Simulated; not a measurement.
# Dielectric function and optical constants of Sr2MgAl3

What colour and refractive index does Sr2MgAl3 have at this level of theory?

Program: an electronic-structure code. Level of theory: DFT, PBE, plane-wave PAW, default files, scalar-relativistic, independent-particle optical response without local fields. Results are calculated unless marked as measured.

## Step 1: The starting structure

The structure is hexagonal, space group P6_3/mmc (No. 194). The conventional cell has a = 6.370 Å, b = 6.370 Å, c = 10.140 Å, α = 90.00°, β = 90.00°, γ = 120.00°. Nearest to Sr lie 9 Al at 3.64 to 3.72 Å and 3 Mg at 3.73 Å and 4 Sr at 3.86 to 3.87 Å. Al has 2 Mg at 3.13 Å and 4 Al at 3.18 to 3.19 Å and 6 Sr at 3.64 to 3.72 Å nearest. Nearest to Mg lie 6 Al at 3.13 Å and 6 Sr at 3.73 Å. Farther neighbours are not listed.

Structure file:

```cif
data_structure
_symmetry_space_group_name_H-M 'P 1'
_symmetry_Int_Tables_number 1
_cell_length_a 6.3699
_cell_length_b 6.3699
_cell_length_c 10.1400
_cell_angle_alpha 90.000
_cell_angle_beta 90.000
_cell_angle_gamma 120.000
_cell_volume 356.31
loop_
_atom_site_label
_atom_site_type_symbol
_atom_site_fract_x
_atom_site_fract_y
_atom_site_fract_z
_atom_site_occupancy
Sr1 Sr 0.66667 0.33333 0.94038 1
Sr2 Sr 0.33333 0.66667 0.44038 1
Sr3 Sr 0.66667 0.33333 0.55962 1
Sr4 Sr 0.33333 0.66667 0.05962 1
Al5 Al 0.66720 0.83360 0.75000 1
Al6 Al 0.83360 0.16640 0.25000 1
Al7 Al 0.16640 0.33280 0.75000 1
Al8 Al 0.33280 0.16640 0.25000 1
Al9 Al 0.16640 0.83360 0.75000 1
Al10 Al 0.83360 0.66720 0.25000 1
Mg11 Mg 0.00000 0.00000 0.50000 1
Mg12 Mg 0.00000 0.00000 0.00000 1
```

## Step 2: Ground state and bands

The self-consistent density comes first; it also tells whether there is a gap, which decides the occupations and the need for a Drude term.

This step: DFT, PBE, plane-wave PAW, default files, scalar-relativistic, ground state.

Input file input.yaml:

```yaml
crystal:
  lattice:
    - [6.3699, 0.0, 0.0]
    - [-3.18495, 5.5164952196, 0.0]
    - [0.0, 0.0, 10.14]
  atoms:
    - { symbol: Sr, position: [0.6666666667, 0.3333333333, 0.94038] }
    - { symbol: Sr, position: [0.3333333333, 0.6666666667, 0.44038] }
    - { symbol: Sr, position: [0.6666666667, 0.3333333333, 0.55962] }
    - { symbol: Sr, position: [0.3333333333, 0.6666666667, 0.05962] }
    - { symbol: Al, position: [0.6672, 0.8336, 0.75] }
    - { symbol: Al, position: [0.8336, 0.1664, 0.25] }
    - { symbol: Al, position: [0.1664, 0.3328, 0.75] }
    - { symbol: Al, position: [0.3328, 0.1664, 0.25] }
    - { symbol: Al, position: [0.1664, 0.8336, 0.75] }
    - { symbol: Al, position: [0.8336, 0.6672, 0.25] }
    - { symbol: Mg, position: [0.0, 0.0, 0.5] }
    - { symbol: Mg, position: [0.0, 0.0, 0.0] }
kpoints:
  mp_grid: { grid: [4, 4, 3] }
  band_path:
    path:
      - [[0.0, 0.0, 0.0], [0.5, 0.0, 0.0], [0.33333333, 0.33333333, 0.0], [0.0, 0.0, 0.0], [0.0, 0.0, 0.5], [0.5, 0.0, 0.5], [0.33333333, 0.33333333, 0.5], [0.0, 0.0, 0.5]]
      - [[0.5, 0.0, 0.5], [0.5, 0.0, 0.0]]
      - [[0.33333333, 0.33333333, 0.0], [0.33333333, 0.33333333, 0.5]]
    npoints: 6
scf:
  occupations: { method: fermi_dirac, width: 0.05 }
  n_extra_bands: 16
hamiltonian:
  xc: pbe
  pseudopotentials: { kind: paw }
output:
  forces: true
  stress: true
  populations: true
  write_bands: true
```

The run is started by

```
$ dft run input.yaml --threads 4 --pin off --max-ram 8192MiB --backend cpu --events-out ev --progress --plain --runs-dir out
```

Numbers of over 12 decimals in the logs are rounded to 6 here.

Log:

```text
scf.n_extra_bands = 16 over 39 filled bands (N_el = 78.0): the run solves 55 bands
Engine: dft, x86_64-unknown-linux-gnu
Pseudopotentials: kind: paw
Pseudopotential: Sr, paw, valence charge 10, recommended cutoff 420 eV (normal), Sr.paw
Pseudopotential: Al, paw, valence charge 3, recommended cutoff 420 eV (normal), Al.paw
Pseudopotential: Mg, paw, valence charge 10, recommended cutoff 420 eV (normal), Mg.paw
Functional definition: PBE
  parameter kappa = 0.804
  parameter beta = 0.066725
  exchange = pbe_x(kappa = kappa, mu = beta*pi^2/3)
  correlation = pbe_c(beta = beta)
Crystal: 12 atoms, lattice volume = 356.315 Å³
Basis set: ecut = 420 eV, 6957 PW (Γ), exchange–correlation on 90×90×144 points (8 copies of the dense FFT grid, shifted against one another)
Bands: 55, of which v1, the nominal top of the filled ones, is band 39 counted from 1 (38 counted from 0)
Symmetry: 24 space group operations
Space group: P63/mmc (ITA 194), of the structure as read, at distance tolerance 7.1e-5 Å
k-points: 8 of 48
Non-local potential: Sr, projectors of the file, l = 0: 3, l = 1: 2, l = 2: 2
Non-local potential: Al, projectors of the file, l = 0: 2, l = 1: 2, l = 2: 1
Non-local potential: Mg, projectors of the file, l = 0: 3, l = 1: 2, l = 2: 1
PAW form: soft (Blöchl's): semilocal exchange-correlation on the pseudo side does not see the compensation charge
PAW one-centre angular grid: Sr, 110 points (default); XC on 64 Gauss nodes
PAW one-centre angular grid: Al, 110 points (default); XC on 64 Gauss nodes
PAW one-centre angular grid: Mg, 110 points (default); XC on 64 Gauss nodes
Initial density: superposition of atomic densities (neutral atoms: chi_scale 0, normalization atom), corrected by the library's trained network
Initial wavefunctions: pseudopotential atomic-orbital guess
Functional: x = pbe(κ = 0.804, μ = 0.219515), c = pbe(β = 0.066725)
SCF iter   1: F=—  HF=-21251.039645 eV  |F-HF|=—  |Δ(HF+E_count)|=         —  Δρ=2.19e-3  dr2=5.92e-2  ethr=1.77e-3  ⟨swp⟩=11.5  Hψ=2710  notcnv=0  defer=10
preconditioner: auto → Kerker (q_TF=auto, 2.118 Å⁻¹)  [metal: Δε(μ)=0.027 eV  Ē_g=4.657 eV  σ=0.050 eV  W_gap=0.13  n_scr=54 (ndim 8)  ℏωp=10.8 eV  f_vac=0.000  D(μ)=10.74/eV (n_scr^D=84)]
SCF iter   2: F=—  HF=-21251.032731 eV  |F-HF|=—  |Δ(HF+E_count)|=   6.91e-3  Δρ=1.33e-3  dr2=2.10e-2  ethr=7.59e-5  ⟨swp⟩=2.0  Hψ=710  notcnv=0  defer=18
SCF iter   3: F=—  HF=-21251.028028 eV  |F-HF|=—  |Δ(HF+E_count)|=   4.70e-3  Δρ=3.14e-4  dr2=6.15e-4  ethr=2.70e-5  ⟨swp⟩=2.0  Hψ=526  notcnv=0  defer=18
SCF iter   4: F=—  HF=-21251.027865 eV  |F-HF|=—  |Δ(HF+E_count)|=   1.63e-4  Δρ=9.58e-5  dr2=5.03e-5  ethr=7.88e-7  ⟨swp⟩=2.1  Hψ=713  notcnv=0  defer=18
SCF iter   5: F=—  HF=-21251.027894 eV  |F-HF|=—  |Δ(HF+E_count)|=   2.89e-5  Δρ=3.22e-5  dr2=9.41e-6  ethr=6.45e-8  ⟨swp⟩=2.8  Hψ=758  notcnv=0  defer=18
SCF iter   6: F=—  HF=-21251.027893 eV  |F-HF|=—  |Δ(HF+E_count)|=   1.06e-6  Δρ=1.21e-5  dr2=8.20e-7  ethr=1.21e-8  ⟨swp⟩=2.0  Hψ=489  notcnv=0  defer=18
SCF iter   7: F=-21251.027893 eV  HF=-21251.027893 eV  |F-HF|=4.50e-9  |Δ(HF+E_count)|=   1.76e-7  Δρ=2.58e-6  dr2=2.64e-8  ethr=1.28e-10  ⟨swp⟩=16.9  Hψ=2614  notcnv=0
SCF 1 converged in 7 iterations: F = -21251.027893 eV  dr2 = 2.64e-8
  greatest PAW one-centre occupation: 1.000 electrons in one spin orbital (limit 2), on the Mg atom at site 11 (counted from 0), in its partial waves of l = 0
NSCF: frozen V_eff on 57 k-points
SCF converged after 7 iterations
Free energy (F): -21251.027893 eV
Harris-Foulkes:  -21251.027893 eV  (|F-HF|=4.50e-9)
Internal energy: -21250.948461 eV  (E = F + TS)
E sigma→0 (E₀):  -21250.988177 eV
Entropy (-TS):   -0.079432 eV (-6.619 meV/atom)
Fermi energy:    5.578518 eV
--- Per-component energies (eV) ---
  E_band       = -1168.966598
  E_kinetic    = 1236.958850
  E_local      = -6633.791420  (includes V_loc(G=0)·N_el)
  E_nonlocal   = 1060.811063
  E_hartree    = 2141.235469
  E_xc         = -973.403354
  E_vxc        = -875.235913  (∫ρ·V_xc dr)
  E_paw        = -14166.336582  (= ΣΔE_a)
  E_vpaw       = -240.178447  (= ΣTr[D̂ρ^β])
  E_aug_tail   = -0.000019  (compensation charges beyond the density's cutoff)
  E_ewald      = -3916.422468
  E_smearing   = -0.079432  (= −TS)
  E_closure    = 0.000000  (closes the sum)
  Σ components = -21251.027893   (vs F -21251.027893, Δ=0.00e0)
--- Forces (eV/Å), atoms counted from 1 ---
  atom   1  Sr    -0.00000000    -0.00000000    -0.21860269
  atom   2  Sr     0.00000000     0.00000000    -0.21860269
  atom   3  Sr    -0.00000000    -0.00000000     0.21860269
  atom   4  Sr     0.00000000     0.00000000     0.21860269
  atom   5  Al    -0.08898175    -0.05137364     0.00000000
  atom   6  Al    -0.08898175     0.05137364     0.00000000
  atom   7  Al     0.00000000     0.10274728     0.00000000
  atom   8  Al     0.08898175     0.05137364     0.00000000
  atom   9  Al     0.08898175    -0.05137364     0.00000000
  atom  10  Al    -0.00000000    -0.10274728     0.00000000
  atom  11  Mg    -0.00000000     0.00000000     0.00000000
  atom  12  Mg     0.00000000     0.00000000     0.00000000
  max |Σ_I F_I| component: 5.41e-17 eV/Å
--- Stress (GPa, compression-positive) ---
       -3.780270      -0.000000       0.000000
       -0.000000      -3.780270       0.000000
        0.000000       0.000000      -5.760494
  P = ⅓ Tr σ = -4.4403 GPa (-44.403 kbar)
--- Band table (eV; the first three rows and the last of 8) ---
  k-point 0: bands = [... 35 lower, 4.3870, 4.6674, 4.6674, 4.9481, 4.9481, 5.3445, 6.3372, 6.3372, ... 12 higher]
  k-point 1: bands = [... 35 lower, 4.4482, 4.5813, 4.5813, 5.2875, 5.2875, 5.9553, 5.9553, 6.2133, ... 12 higher]
  k-point 2: bands = [... 35 lower, 4.9875, 5.0806, 5.0851, 5.3182, 5.3573, 5.7297, 5.7336, 6.4127, ... 12 higher]
  k-point 7: bands = [... 35 lower, 4.8826, 4.9266, 5.1013, 5.5550, 5.6050, 6.5109, 6.8662, 6.9049, ... 12 higher]
--- Löwdin populations: 12 sites ---
  site symbol       q [e]
     0     Sr      8.5425
     1     Sr      8.5425
     2     Sr      8.5425
     3     Sr      8.5425
     4     Al      4.0966
     5     Al      4.0966
     6     Al      4.0966
     7     Al      4.0966
     8     Al      4.0966
     9     Al      4.0966
    10     Mg      8.7549
    11     Mg      8.7549
  spilling = 0.022321 (of n_electrons = 78.000000)
```

Wall time 12 s (4 threads of AMD EPYC 9R14 (Zen 4), shared host); peak memory 1.2 GiB; 23 s of CPU time.

This step gave:

| Item | Value |
| --- | --- |
| free energy | -21251.0279 eV |
| Fermi energy | 5.579 eV |
| electrons | 78 |
| symmetry operations | 24 |
| pressure | -4.440 GPa |
| volume | 356.3 Å³ |
| gap on the path | 0 eV |

There are states at the Fermi level within the smearing, so the occupations stay smeared and the carriers get a Drude term. The cell is left with a pressure of -4.4 GPa and forces up to 0.22 eV/Å, as it stands unrelaxed at this level.

The electronic bands at the labelled points (eV, zero at the Fermi level; # counts the bands kept):

```csv
point,#11,#12,#13,#14,#15,#16,#17,#18
Γ,-1.19,-1.19,-0.91,-0.91,-0.63,-0.63,-0.23,0.76
halfway,-1.03,-0.59,-0.50,-0.49,-0.26,-0.22,0.15,0.15
M,-0.68,-0.41,-0.35,0.34,0.52,0.92,0.98,1.09
halfway,-0.98,-0.63,-0.03,0.08,0.37,0.51,0.66,0.94
K,-0.41,-0.37,-0.37,-0.26,0.24,0.24,0.54,0.54
halfway,-0.98,-0.96,-0.83,-0.63,0.10,0.17,0.19,0.37
Γ,-1.19,-1.19,-0.91,-0.91,-0.63,-0.63,-0.23,0.76
halfway,-1.16,-1.16,-0.97,-0.97,-0.43,-0.43,0.45,0.53
A,-1.07,-1.07,-1.07,-1.07,0.04,0.04,0.04,0.04
halfway,-0.73,-0.73,-0.52,-0.52,-0.16,-0.16,0.23,0.23
L,-0.93,-0.93,0.00,0.00,0.70,0.70,0.91,0.91
halfway,-0.79,-0.79,-0.34,-0.34,0.43,0.43,0.73,0.73
H,-0.77,-0.77,-0.21,-0.21,-0.18,-0.18,0.41,0.41
halfway,-1.16,-1.16,-0.45,-0.45,-0.04,-0.04,0.36,0.36
A,-1.07,-1.07,-1.07,-1.07,0.04,0.04,0.04,0.04
jump to L,-0.93,-0.93,0.00,0.00,0.70,0.70,0.91,0.91
halfway,-1.37,-0.42,-0.26,0.35,0.51,0.85,0.96,1.06
M,-0.68,-0.41,-0.35,0.34,0.52,0.92,0.98,1.09
jump to K,-0.41,-0.37,-0.37,-0.26,0.24,0.24,0.54,0.54
halfway,-0.33,-0.33,-0.23,-0.21,-0.21,-0.16,0.55,0.55
H,-0.77,-0.77,-0.21,-0.21,-0.18,-0.18,0.41,0.41
```

## Step 3: Spectrum

The spectrum is a sum over vertical transitions between filled and empty bands at the fixed density, so many empty bands are needed.

This step: DFT, PBE, plane-wave PAW, default files, scalar-relativistic, independent-particle optical response without local fields.

input.yaml, the sections that differ from step 2:

```yaml
kpoints:
  mp_grid: { grid: [4, 4, 3] }
scf:
  occupations: { method: fermi_dirac, width: 0.05 }
output:
  optics:
    e_range: [0, 14]
    de: 0.05
    sigma: 0.1
    drude_damping: 0.05
    nscf_kmesh: { grid: [6, 6, 2] }
    bands: { spectra_wanted_up_to: 14 }
# crystal, hamiltonian: as in step 2
```

Log:

```text
[...]
Crystal: 12 atoms, lattice volume = 356.315 Å³
Basis set: ecut = 420 eV, 6957 PW (Γ)
Bands: 51, of which v1, the nominal top of the filled ones, is band 39 counted from 1 (38 counted from 0)
[... 1 set-up line left out ...]
[...]
k-points: 8 of 48
[...]
SCF iter   1: F=—  HF=-21251.040913 eV  |F-HF|=—  |Δ(HF+E_count)|=         —  Δρ=2.18e-3  dr2=5.85e-2  ethr=1.77e-3  ⟨swp⟩=13.5  Hψ=2500  notcnv=0  defer=3
[...]
SCF iter  11: F=-21251.027929 eV  HF=-21251.027929 eV  |F-HF|=0.00e0  |Δ(HF+E_count)|=    0.00e0  Δρ=1.24e-8  dr2=7.22e-13  ethr=1.00e-12  ⟨swp⟩=10.9  Hψ=1293  notcnv=0
SCF 1 converged in 11 iterations: F = -21251.027929 eV  dr2 = 7.22e-13
[...]
NSCF: frozen V_eff on 14 k-points
output.optics: what the bands over the 139 summed would add to eps1, eps2 and the energy-loss function is held between a lower and an upper bound (10 Lanczos steps). eps1, eps2 and their loss function (loss_summed_bands) are given on every row as the summed bands alone make them. Along an axis, on a row where the two bounds hold the loss function to about 1 % of the greater of itself and 0.5 % of |1/eps|, its cell (loss_completed) is given, with the completed eps1 and eps2 that it is formed of (a cell that is left empty reads nan in the table and null in the record). The two bounds hold it so along every axis on all 280 rows up to 14.000 eV. [rest of the remark cut]
SCF converged after 11 iterations
Free energy (F): -21251.027929 eV
[...]
Internal energy: -21250.948498 eV  (E = F + TS)
E sigma→0 (E₀):  -21250.988213 eV
Entropy (-TS):   -0.079432 eV (-6.619 meV/atom)
Fermi energy:    5.578531 eV
[...]
--- Band table (eV; the first three rows and the last of 8) ---
  k-point 0: bands = [... 35 lower, 4.3870, 4.6675, 4.6675, 4.9481, 4.9481, 5.3445, 6.3372, 6.3372, ... 8 higher]
  k-point 1: bands = [... 35 lower, 4.4482, 4.5813, 4.5813, 5.2875, 5.2875, 5.9553, 5.9553, 6.2133, ... 8 higher]
  k-point 2: bands = [... 35 lower, 4.9875, 5.0807, 5.0851, 5.3182, 5.3573, 5.7298, 5.7336, 6.4127, ... 8 higher]
  k-point 7: bands = [... 35 lower, 4.8826, 4.9266, 5.1013, 5.5550, 5.6050, 6.5109, 6.8662, 6.9049, ... 8 higher]
```

It took 2.3 min on 4 threads; peak memory 2.6 GiB; 8.4 min of CPU time.

Numbers from this step:

```
main peak of the optical conductivity above 1 eV, first axis : 1.874 eV
centre of weight of the strongest loss peak in the window    : 10.38 eV
Drude plasma energy, first axis                              : 4.589 eV
bands summed                                                 : 139
spectra valid up to                                          : 16.97 eV
program's estimate of the k-sum error in Im epsilon          : 0.36 %
electrons in the f-sum                                       : 56.57
```

The Im ε has structure finer than the step of the table below, so its rows give means over 0.5 eV, whole bins alone (the curve runs from 0.3 to 14 eV). Peaks (eV: height): E ∥ x or y 1.85: 18.8; E ∥ z 1.10: 61.1.

Table of Im ε by photon energy; means over each step:

```csv
photon energy (eV),E ∥ x or y,E ∥ z
1.0,33.2,49.4
1.5,16.0,26.6
2.0,15.1,15.6
2.5,11.2,10.4
3.0,8.60,7.53
3.5,5.95,6.99
4.0,3.63,5.46
4.5,2.41,3.30
5.0,2.10,2.77
5.5,1.56,2.07
6.0,1.23,1.50
6.5,0.970,1.26
7.0,0.661,0.811
7.5,0.455,0.663
8.0,0.355,0.459
8.5,0.294,0.322
9.0,0.253,0.213
9.5,0.206,0.137
10.0,0.154,0.121
10.5,0.109,0.0985
11.0,0.0809,0.0739
11.5,0.0733,0.0602
12.0,0.0648,0.0452
12.5,0.0483,0.0302
13.0,0.0378,0.0259
13.5,0.0297,0.0231
```

Re ε against photon energy:

```csv
photon energy (eV),E ∥ x or y,E ∥ z
0.5,-98.8,-32.8
1.0,-42.6,11.5
1.5,-13.9,-18.7
2.0,-13.0,-10.3
2.5,-9.04,-8.01
3.0,-8.20,-6.34
3.5,-7.28,-4.40
4.0,-6.02,-5.20
4.5,-4.35,-4.25
5.0,-3.59,-3.50
5.5,-2.81,-2.97
6.0,-2.31,-2.40
6.5,-1.91,-2.08
7.0,-1.59,-1.69
7.5,-1.19,-1.26
8.0,-0.831,-1.05
8.5,-0.591,-0.770
9.0,-0.383,-0.539
9.5,-0.231,-0.296
10.0,-0.100,-0.108
10.5,0.0448,0.0276
11.0,0.177,0.152
11.5,0.292,0.264
12.0,0.375,0.369
12.5,0.458,0.456
13.0,0.539,0.543
13.5,0.613,0.618
14.0,0.684,0.692
```

Values under 1 per cm are given as 1. The absorption coefficient by photon energy:

| photon energy (eV) | E ∥ x or y (1/cm) | E ∥ z (1/cm) |
| --- | --- | --- |
| 0.5 | 5.5e5 | 3.7e5 |
| 1.0 | 7.0e5 | 4.6e5 |
| 1.5 | 6.3e5 | 7.6e5 |
| 2.0 | 8.2e5 | 7.7e5 |
| 2.5 | 8.7e5 | 8.2e5 |
| 3.0 | 9.6e5 | 8.6e5 |
| 3.5 | 1.0e6 | 9.0e5 |
| 4.0 | 1.0e6 | 1.0e6 |
| 4.5 | 9.8e5 | 1.0e6 |
| 5.0 | 1.0e6 | 1.0e6 |
| 5.5 | 9.7e5 | 1.0e6 |
| 6.0 | 9.6e5 | 9.8e5 |
| 6.5 | 9.4e5 | 9.9e5 |
| 7.0 | 9.1e5 | 9.4e5 |
| 7.5 | 8.5e5 | 8.8e5 |
| 8.0 | 7.6e5 | 8.5e5 |
| 8.5 | 6.8e5 | 7.7e5 |
| 9.0 | 5.9e5 | 6.8e5 |
| 9.5 | 5.0e5 | 5.4e5 |
| 10.0 | 3.8e5 | 3.7e5 |
| 10.5 | 2.0e5 | 2.0e5 |
| 11.0 | 1.0e5 | 97782 |
| 11.5 | 79188 | 65975 |
| 12.0 | 65841 | 44521 |
| 12.5 | 45325 | 27599 |
| 13.0 | 34091 | 23250 |
| 13.5 | 26129 | 19915 |
| 14.0 | 20489 | 18947 |

Refractive index n and extinction k against photon energy:

```csv
photon energy (eV),"n, E ∥ x or y","k, E ∥ x or y","n, E ∥ z","k, E ∥ z"
0.5,4.47,10.9,4.43,7.24
1.0,2.20,6.89,5.68,4.55
1.5,1.84,4.15,2.47,4.98
2.0,1.84,4.05,2.05,3.81
2.5,1.70,3.45,1.57,3.23
3.0,1.35,3.17,1.30,2.83
3.5,1.04,2.89,1.45,2.55
4.0,0.689,2.55,1.10,2.53
4.5,0.517,2.15,0.720,2.18
5.0,0.541,1.97,0.693,2.00
5.5,0.458,1.74,0.561,1.81
6.0,0.397,1.57,0.439,1.61
6.5,0.356,1.43,0.441,1.51
7.0,0.252,1.29,0.295,1.33
7.5,0.208,1.11,0.298,1.16
8.0,0.192,0.931,0.214,1.05
8.5,0.184,0.790,0.180,0.895
9.0,0.195,0.649,0.142,0.748
9.5,0.199,0.520,0.122,0.558
10.0,0.200,0.374,0.163,0.367
10.5,0.284,0.189,0.251,0.188
11.0,0.430,0.0918,0.400,0.0877
11.5,0.544,0.0679,0.517,0.0566
12.0,0.615,0.0541,0.608,0.0366
12.5,0.678,0.0358,0.676,0.0218
13.0,0.734,0.0259,0.737,0.0176
13.5,0.783,0.0191,0.786,0.0146
14.0,0.827,0.0144,0.832,0.0134
```

Table of loss function −Im 1/ε at q → 0 by energy loss; read off at these points:

```csv
energy loss (eV),E ∥ x or y,E ∥ z
0.500,0.00506,0.0124
0.750,0.00804,0.0244
1.000,0.0111,0.0184
1.250,0.0192,0.0165
1.500,0.0359,0.0258
1.750,0.0454,0.0378
2.000,0.0381,0.0447
2.250,0.0554,0.0492
2.500,0.0535,0.0608
2.750,0.0638,0.0673
3.000,0.0609,0.0780
3.250,0.0667,0.0998
3.500,0.0675,0.1000
3.750,0.0690,0.0935
4.000,0.0722,0.0959
4.250,0.0829,0.0876
4.500,0.0930,0.112
4.750,0.128,0.132
5.000,0.122,0.139
5.250,0.134,0.143
5.500,0.152,0.157
5.750,0.164,0.163
6.000,0.181,0.182
6.250,0.192,0.210
6.500,0.218,0.218
6.750,0.219,0.205
7.000,0.220,0.227
7.250,0.254,0.264
7.500,0.283,0.334
7.750,0.333,0.323
8.000,0.438,0.342
8.250,0.531,0.395
8.500,0.670,0.462
8.750,0.874,0.547
9.000,1.20,0.633
9.250,1.51,0.804
9.500,2.15,1.28
9.750,3.06,2.43
10.000,4.61,4.59
10.250,7.52,7.68
10.400,8.51,9.75
10.450,8.36,10.1
10.500,7.92,9.75
10.750,4.47,5.46
11.000,2.11,2.49
11.250,1.21,1.34
11.500,0.816,0.800
11.750,0.602,0.504
12.000,0.459,0.323
12.250,0.315,0.236
12.500,0.229,0.141
12.750,0.165,0.107
13.000,0.130,0.0881
13.250,0.100,0.0731
13.500,0.0794,0.0598
13.750,0.0614,0.0515
14.000,0.0510,0.0463
```

Optical constants at common wavelengths, from n + ik = √ε:

```csv
wavelength (nm),n xy,k xy,R (%) xy,1/α xy,n z,k z,R (%) z,1/α z
1550,3.17,8.300,85.3,15 nm,4.38,4.413,63.8,28 nm
800,1.90,4.003,68.8,16 nm,2.33,4.800,72.7,13 nm
633,2.01,4.113,69.1,12 nm,2.06,3.847,65.9,13 nm
450,1.55,3.162,62.5,11 nm,1.48,3.066,62.0,12 nm
365,1.11,2.930,65.9,9.9 nm,1.41,2.488,53.1,12 nm
308,0.68,2.523,70.5,9.7 nm,1.09,2.535,59.6,9.7 nm
193,0.36,1.431,63.0,11 nm,0.45,1.506,58.5,10 nm
```

A polished face would reflect 65 % of daylight and look light grey (CIE x = 0.319, y = 0.332 under D65).

## Step 4: What came out

```yaml
gap_on_the_path: 0 eV
main_peak_of_the_optical_conductivity_above_1_ev_first_axis: 1.87 eV
drude_plasma_energy_first_axis: 4.59 eV
centre_of_weight_of_the_strongest_loss_peak_in_the_window_first_axis: 10.4 eV
```

**Reading.** At this level (PBE, independent particles) Sr2MgAl3 is a metal with a Drude plasma energy of 4.6 eV along x, 4.6 eV along y and 3.3 eV along z; it reflects 64 % at 550 nm for E ∥ x. Along x the bare Drude plasma energy is 4.6 eV; Re ε first rises through zero at 10.34 eV, higher, since interband strength adds to the carriers'. The strongest loss structure up to 14 eV has its centre of weight at 10.4 eV; a free-electron gas of the 56.6 electrons in the f-sum would put its plasmon at 14.8 eV. A polished face would reflect 65 % of daylight and look light grey (CIE x = 0.319, y = 0.332 under D65). In the base run ε includes the program's bounded estimate of what the bands above those summed add. The carriers' damping of 0.05 eV is typed, not computed; at 0.8 eV the carriers give 4 % of Im ε along the first axis; the rest comes from the sum over bands, which at low energy also holds close bands and the noise of the mesh. The Fermi-Dirac width of 0.05 eV acts as an electron temperature of 580 K in the carriers' term.

[Logs are printed without paths, hosts, clocks, repeated set-up lines and the standing remarks that a program may print on its own settings, such as how far it seeks lower states.]

[Hosts, paths, dates, database ids (printed as entryN), source tags and the programs' standing remarks are cut or masked in the printed files.]
